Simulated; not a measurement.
Wanted: a low index with the onset over 4 eV, as computed with an electronic-structure code, LDA, independent particles, without spin-orbit coupling.

Problem. Which candidate fits best?
A. SiO2 (C2)
B. SiC (Cmc2_1)
C. Ga2O3 (C2/m)
D. KTaO3 (Pm-3m)
E. InP (F-43m)

Solution. A. SiO2: onset 7.15 eV, n(1550 nm) = 1.62, ε∞ 2.62/2.63/2.64; KTaO3: onset 2.69 eV, n(1550 nm) = 2.41, ε∞ 5.69; SiC: onset 3.62 eV, n(1550 nm) = 2.72, ε∞ 7.31/7.39/7.59; InP: onset 0.62 eV, n(1550 nm) = 3.67, ε∞ 12.71; Ga2O3: onset 2.58 eV, n(1550 nm) = 2.06, ε∞ 4.21/4.29/4.29. Onset means α over 10⁴ cm⁻¹ along the first axis, or the direct gap if that lies higher, at a semilocal gap, which is as a rule too small; an indirect gap lets a real crystal absorb weakly lower down.

Wall times in the study that this comes from, which may hold more runs than are used here (cutoff 420 eV), on shared hosts:

| run | level | formula | atoms | k-mesh | dense mesh | hardware | wall time |
| --- | --- | --- | --- | --- | --- | --- | --- |
| SCF and bands | PBE | KTaO3 | 5 | 6×6×6 | – | 4 threads of Intel Xeon Platinum 8488C (Sapphire Rapids) | 1 s |
| SCF and optical response | LDA | KTaO3 | 5 | 6×6×6 | 6×6×6 | 4 threads of Intel Xeon Platinum 8488C (Sapphire Rapids) | 6.4 s |
| SCF and bands | PBE | SiC | 12 | 8×8×2 | – | 4 threads of Arm Neoverse V1 | 10 s |
| SCF and optical response | LDA | SiC | 12 | 8×8×2 | 8×8×2 | 4 threads of Arm Neoverse V1 | 1.9 min |
| SCF and bands | PBE | InP | 2 | 7×7×7 | – | 4 threads of Arm Neoverse V2 | 1.6 s |
| SCF and optical response | LDA | InP | 2 | 7×7×7 | 10×10×10 | 4 threads of Arm Neoverse V2 | 6.9 s |
| SCF and bands | LDA | SiO2 | 9 | 6×6×5 | – | 4 threads of Intel Xeon at 2.50GHz (Skylake/Cascade Lake) | 16 s |
| SCF and optical response | LDA | SiO2 | 9 | 6×6×5 | 6×6×4 | 4 threads of Intel Xeon at 2.50GHz (Skylake/Cascade Lake) | 89 s |
| SCF and bands | PBE | Ga2O3 | 10 | 8×8×4 | – | 4 threads of Intel Xeon Platinum 8259CL at 2.50GHz (Skylake/Cascade Lake) | 8.5 s |
| SCF and optical response | LDA | Ga2O3 | 10 | 8×8×4 | 8×8×4 | 4 threads of Intel Xeon Platinum 8259CL at 2.50GHz (Skylake/Cascade Lake) | 1.7 min |
